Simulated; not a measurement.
# Collinear magnetic orders of SrMn2As2, part 2 of 2

Does SrMn2As2 prefer parallel or opposed moments?

Plane-wave spin-polarised DFT; first run at PBE; each input names its own settings.

So far, largest site moment (μB): step 2 (run 1 (ferro ++)) 2.76; step 3 (start 2: antiferro +−) 3.30; step 4 (run 3 (antiferro q=(0,0,1/2) +−−+)) 3.31.

In doubt: couplings from runs with rigid moments are approximate, which bears on exchange couplings and what follows from them.

## Step 5: Run 4 (antiferro q=(0,1/2,1/2) +−−+)

Level of this step: PBE; plane-wave spin-polarised DFT, collinear, default PAW files, self-consistent single point.

A self-consistent run from these starting moments shows which magnetic state they lead to.

The cell is doubled to 10 atoms to hold this order.

This run holds the same structure in another cell (b 4.076 → 8.153 Å, c 14.703 → 8.406 Å, α 90.0 → 61.0°, β 90.0 → 104.0°).

File input.yaml:

```yaml
crystal:
  lattice:
    - [4.0763099881, 0.0, 0.0]
    - [-4.0763099882, 7.0603760068, 0.0]
    - [-2.0381549941, 3.5301880034, 7.351467]
  atoms:
    - { symbol: Sr, position: [0.0, 0.0, 0.0] }
    - { symbol: Sr, position: [0.0, 0.5, 0.0] }
    - { symbol: Mn, position: [0.66666667, 0.972825165, 0.387683], spin: 3.5 }
    - { symbol: Mn, position: [0.66666667, 0.472825165, 0.387683], spin: -3.5 }
    - { symbol: Mn, position: [0.33333333, 0.027174835, 0.612317], spin: -3.5 }
    - { symbol: Mn, position: [0.33333333, 0.527174835, 0.612317], spin: 3.5 }
    - { symbol: As, position: [0.66666667, 0.807688165, 0.717957] }
    - { symbol: As, position: [0.66666667, 0.307688165, 0.717957] }
    - { symbol: As, position: [0.33333333, 0.192311835, 0.282043] }
    - { symbol: As, position: [0.33333333, 0.692311835, 0.282043] }
magnetization:
  spin_polarized: true
kpoints:
  mp_grid: { grid: [12, 12, 12] }
hamiltonian:
  xc: pbe
scf:
  occupations: { method: fermi_dirac, width: 0.1 }
  lower_state_search: "off"
checkpoint:
  write: ground.run
  compress: false
  write_wavefunctions: false
  write_every: 100000
```

Launch:

```bash
$ dft run input.yaml --threads 4 --pin off --max-ram 8192MiB --backend cpu --events-out ev --progress --plain --runs-dir out
```

Numbers of over 12 decimals in the logs are rounded to 6 here.

What it wrote:

```text
[...]
Crystal: 10 atoms, lattice volume = 211.577 Å³
Basis set: ecut = 420 eV, 4117 PW (Γ)
Bands: 93, of which v1, the nominal top of the filled ones, is band 70 counted from 1 (69 counted from 0)
Symmetry: 4 space group operations
[...]
k-points: 476 of 1728
[...]
Starting moments: Σ|m| = 14 μB on 4 of 10 sites
[...]
Free energy (F): -42113.572925 eV
[...]
Internal energy: -42113.458119 eV  (E = F + TS)
E sigma→0 (E₀):  -42113.515522 eV
Entropy (-TS):   -0.114806 eV (-11.481 meV/atom)
Fermi energy:    10.999625 eV
[...]
[key lines of the parts left out:]
SCF converged after 13 iterations
Magnetization: 0.0000 μB (70.0000 up, 70.0000 down)
```

The job ended after 2.4 min (4 threads of Arm Neoverse V2, shared host; peak memory 6.7 GiB).

The run ends antiferromagnetic, with moments up to 3.35 μB, 70.5 meV an atom below the first run in free energy.

## Step 6: Order 5, typed as antiferro q=(0,0,1/2) +−+−

This order needs a doubled cell of 10 atoms.

input.yaml, the sections that differ from step 5:

```yaml
crystal:
  lattice:
    - [4.0763099881, 0.0, 0.0]
    - [-2.0381549941, 3.5301880034, 0.0]
    - [0.0, 0.0, 14.702934]
  atoms:
    - { symbol: Sr, position: [0.0, 0.0, 0.0] }
    - { symbol: Sr, position: [0.0, 0.0, 0.5] }
    - { symbol: Mn, position: [0.66666667, 0.33333333, 0.1938415], spin: 3.5 }
    - { symbol: Mn, position: [0.66666667, 0.33333333, 0.6938415], spin: -3.5 }
    - { symbol: Mn, position: [0.33333333, 0.66666667, 0.3061585], spin: 3.5 }
    - { symbol: Mn, position: [0.33333333, 0.66666667, 0.8061585], spin: -3.5 }
    - { symbol: As, position: [0.66666667, 0.33333333, 0.3589785] }
    - { symbol: As, position: [0.66666667, 0.33333333, 0.8589785] }
    - { symbol: As, position: [0.33333333, 0.66666667, 0.1410215] }
    - { symbol: As, position: [0.33333333, 0.66666667, 0.6410215] }
kpoints:
  mp_grid: { grid: [12, 12, 3] }
# magnetization, hamiltonian, scf, checkpoint: as in step 5
```

What it wrote:

```text
[...]
Crystal: 10 atoms, lattice volume = 211.577 Å³
Basis set: ecut = 420 eV, 4129 PW (Γ)
Bands: 93, of which v1, the nominal top of the filled ones, is band 70 counted from 1 (69 counted from 0)
Symmetry: 12 space group operations
[...]
k-points: 50 of 432
[...]
Starting moments: Σ|m| = 14 μB on 4 of 10 sites
[...]
Free energy (F): -42112.960437 eV
[...]
Internal energy: -42112.697968 eV  (E = F + TS)
E sigma→0 (E₀):  -42112.829203 eV
Entropy (-TS):   -0.262468 eV (-26.247 meV/atom)
Fermi energy:    10.927755 eV
[...]
[key lines of the parts left out:]
SCF converged after 15 iterations
Magnetization: 0.0000 μB (70.0000 up, 70.0000 down)
```

It took 15 s on 4 threads; peak memory 1.5 GiB.

The run ends antiferromagnetic, with moments up to 2.79 μB, 9.26 meV an atom below the first run in free energy.

## Step 7: Start 6: antiferro q=(0,1/2,1/2) +−+−

The cell is doubled to 10 atoms to hold this order.

input.yaml, the sections that differ from step 6:

```yaml
crystal:
  lattice:
    - [4.0763099881, 0.0, 0.0]
    - [-4.0763099882, 7.0603760068, 0.0]
    - [-2.0381549941, 3.5301880034, 7.351467]
  atoms:
    - { symbol: Sr, position: [0.0, 0.0, 0.0] }
    - { symbol: Sr, position: [0.0, 0.5, 0.0] }
    - { symbol: Mn, position: [0.66666667, 0.972825165, 0.387683], spin: 3.5 }
    - { symbol: Mn, position: [0.66666667, 0.472825165, 0.387683], spin: -3.5 }
    - { symbol: Mn, position: [0.33333333, 0.027174835, 0.612317], spin: 3.5 }
    - { symbol: Mn, position: [0.33333333, 0.527174835, 0.612317], spin: -3.5 }
    - { symbol: As, position: [0.66666667, 0.807688165, 0.717957] }
    - { symbol: As, position: [0.66666667, 0.307688165, 0.717957] }
    - { symbol: As, position: [0.33333333, 0.192311835, 0.282043] }
    - { symbol: As, position: [0.33333333, 0.692311835, 0.282043] }
kpoints:
  mp_grid: { grid: [12, 12, 12] }
# magnetization, hamiltonian, scf, checkpoint: as in step 6
```

What it wrote:

```text
[...]
Crystal: 10 atoms, lattice volume = 211.577 Å³
Basis set: ecut = 420 eV, 4117 PW (Γ)
Bands: 93, of which v1, the nominal top of the filled ones, is band 70 counted from 1 (69 counted from 0)
Symmetry: 4 space group operations
[...]
k-points: 476 of 1728
[...]
Starting moments: Σ|m| = 14 μB on 4 of 10 sites
[...]
Per-site moments (μB) at R_I (Å): [(-0.020861, 1.293822), (0.020861, 1.293822), (3.176257, 1.001549), (-3.176257, 1.001549), (3.176257, 1.001549), (-3.176257, 1.001549), (-0.031614, 1.001549), (0.031614, 1.001549), (-0.031614, 1.001549), (0.031614, 1.001549)]
Free energy (F): -42113.207173 eV
[...]
Internal energy: -42112.995299 eV  (E = F + TS)
E sigma→0 (E₀):  -42113.101236 eV
Entropy (-TS):   -0.211874 eV (-21.187 meV/atom)
Fermi energy:    10.930913 eV
[...]
[key lines of the parts left out:]
SCF converged after 16 iterations
Magnetization: 0.0000 μB (70.0000 up, 70.0000 down)
```

Wall time 2.8 min (4 threads); peak memory 6.8 GiB.

The run ends antiferromagnetic, with moments up to 3.18 μB, 33.9 meV an atom below the first run in free energy.

## Step 8: The states side by side

Lowest of the starts tried; no proof of the ground state. Ranking, by row:

```csv
typed order,final state,order kept,energy over the lowest (meV an atom),energy (meV a magnetic atom),largest moment (μB),net moment (μB a cell),atoms
antiferro +-,antiferromagnetic,yes,0,0,3.299,0,5
"antiferro q=(0,0,1/2) +--+",antiferromagnetic,yes,3.833,9.582,3.306,0,10
"antiferro q=(0,1/2,1/2) +--+",antiferromagnetic,yes,30.11,75.29,3.347,0,10
"antiferro q=(0,1/2,1/2) +-+-",antiferromagnetic,yes,66.69,166.7,3.176,0,10
"antiferro q=(0,0,1/2) +-+-",antiferromagnetic,yes,91.36,228.4,2.787,0,10
ferro ++,ferromagnetic,yes,100.6,251.6,2.756,5.837,5
```

## Step 9: Check by the couplings

Couplings from a run on the lowest state (rigid moments), the nearest shells, then any above a tenth of the largest J:

```csv
pair,distance (Å),mean J (meV),range within the shell (meV)
Mn–Mn,2.88,-42.9,0
Mn–Mn,4.08,-7.76,0
Mn–Mn,4.99,-1.71,0
Mn–Mn,6.17,-0.302,0
Mn–Mn,6.44,0.0696,0
Mn–Mn,7.06,-0.0740,0
Mn–Mn,7.35,-0.0735,0
Mn–Mn,7.39,-0.923,0
```

With E = −Σ J e·e over ordered pairs, summed pair by pair out to 11.74 Å, the orders cost (meV a magnetic atom):

```csv
typed order,self-consistent,from the couplings
antiferro +-,0.0,0.0
"antiferro q=(0,0,1/2) +--+",9.6,8.5
"antiferro q=(0,1/2,1/2) +--+",75.3,34.7
"antiferro q=(0,1/2,1/2) +-+-",166.7,111.3
"antiferro q=(0,0,1/2) +-+-",228.4,261.5
ferro ++,251.6,271.1
```

## Step 10: What came out

| Property | Result |
| --- | --- |
| lowest state found | antiferromagnetic (typed antiferro +−) |
| largest site moment in that state | 3.30 μB |
| net moment a cell in that state | 0 μB |
| next state | antiferromagnetic, 9.58 meV a magnetic atom higher |

In words: Of the runs that finished, the antiferromagnetic state from the start «antiferro +−» lies lowest, with moments up to 3.30 μB, 9.6 meV a magnetic atom below the next, another antiferromagnetic state. The couplings rank the orders as the self-consistent runs do; the largest miss is 55.4 meV, on an order at 167 meV.

**Limits.** The k meshes of the cells are not all equivalent, which blurs small differences. Only free energies at a smearing of 0.1 eV are compared; with states at the Fermi level the differences shift at zero width. Only 6 distinct collinear end states were compared; further patterns, canted and longer-period orders are not in the ranking. Computed site moments are spin alone, inside a sphere; measured ones hold the orbital part as well. The cell is a computed entry of a database, at its computed volume; whether it is the phase that this substance takes at low temperature was not checked, so the results belong to this structure alone. The program's own search for lower states was off in the run that this rests on.

Computed beside measured:

| quantity | measured | PBE |
| --- | --- | --- |
| moment (Mn) (μB) | 3.6 | 3.30 (-8.4 %) |

Measured values from arxiv:1605.02052 (2016).

How well it matches: The moment is off by -8.4 %. No cell relaxation is part of this session.

[Logs and program files are shortened in this print: banners, set-up blocks, solver, clock and traceback lines can be left out without a mark of their own.]

[Logs are printed without paths, hosts, clocks, repeated set-up lines and the standing remarks that a program may print on its own settings, such as how far it seeks lower states.]

[Hosts, paths, dates, database ids (printed as entryN), source tags and the programs' standing remarks are cut or masked in the printed files.]

[Where a cell is said to come from a database of computed structures, the database is the Materials Project.]
